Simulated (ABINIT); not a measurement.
Two runs on B2O3 (Cmc2_1).

The structure is orthorhombic, space group Cmc2_1 (No. 36). The conventional cell has a = 7.817 Å, b = 4.618 Å, c = 4.133 Å, α = 90.00°, β = 90.00°, γ = 90.00°. Nearest to B lie 4 O at 1.38 to 1.51 Å. O has 2 B at 1.38 Å nearest. O has 3 B at 1.50 to 1.51 Å nearest. Farther neighbours and most contacts between anions are not listed.

```xyz
10
Lattice="3.9087 -2.3092 0.0000 3.9087 2.3092 0.0000 0.0000 0.0000 4.1334" Properties=species:S:1:pos:R:3 pbc="T T T"
B     1.2899   -0.7364    1.7865
B     6.5274    0.7364    3.8532
B     1.2899    0.7364    3.8532
B     6.5274   -0.7364    1.7865
O     3.9087    1.1772    2.0659
O     3.9087   -1.1772    4.1327
O     6.1821    0.6018    2.4039
O     1.6352   -0.6018    0.3372
O     6.1821   -0.6018    0.3372
O     1.6352    0.6018    2.4039
```

The cell and positions are those that the Materials Project relaxed with its own functionals (PBE, PBE+U or r2SCAN), kept fixed.

The first (ABINIT, G0W0 on LDA, norm-conserving files, 3×3×2 mesh, 140 bands, screening to 106.1 eV, Godby-Needs plasmon pole) moved the gap on the mesh from 8.48 eV to 11.18 eV.

What gap does the second give (ABINIT, G0W0 on LDA, norm-conserving files, 3×3×2 mesh, 140 bands, screening to 106.1 eV, contour deformation)?

11.20 eV, that is +0.01 eV from the first. These two treatments agree here; that need not hold for other pole counts or grids.

The 3×3×2 mesh is coarse for this cell, which bears on the long-range parts of exchange and screening.

Wall times in the study that this comes from, which may hold more runs than are used here (ABINIT, LDA, B2O3, 10 atoms, cutoff 36 Ha), all on 8 MPI ranks of Arm Neoverse V1, shared host:

| run | k-mesh | bands | screening cutoff | frequencies | wall time |
| --- | --- | --- | --- | --- | --- |
| SCF | 6×6×6 | – | – | – | 54 s |
| states at fixed density | 3×3×2 | 148 | – | – | 1.7 min |
| screening | 3×3×2 | 140 | 3.9 Ha | plasmon pole | 38 s |
| G0W0 self-energy | 3×3×2 | 140 | 3.9 Ha | plasmon pole | 96 s |
| screening | 3×3×2 | 140 | 3.9 Ha | – | 44 s |
| G0W0 self-energy | 3×3×2 | 140 | 3.9 Ha | contour deformation | 69 s |

Each time is that of one step. Some steps read the files of earlier runs, which need not all be listed here.

[Paths, hosts, dates, memory and timing lines, banners, echoed tables and standing remarks are left out of the program output.]

[Logs are printed without paths, hosts, clocks, repeated set-up lines and the standing remarks that a program may print on its own settings, such as how far it seeks lower states.]

[Runs of the session that timed out or met a known fault of the program may be left out.]

[Hosts, paths, dates, database ids (printed as entryN), source tags and the programs' standing remarks are cut or masked in the printed files.]

[G0W0 gaps are taken among the corrected bands and points alone; a level outside them can change the order at an edge.]

[Where the unnamed code stands beside ABINIT at settings called matched, ABINIT's density can come from a denser mesh and the files from another edition; pairs whose starting gaps differed by over 0.03 eV were left out, so agreement reads better than it is.]
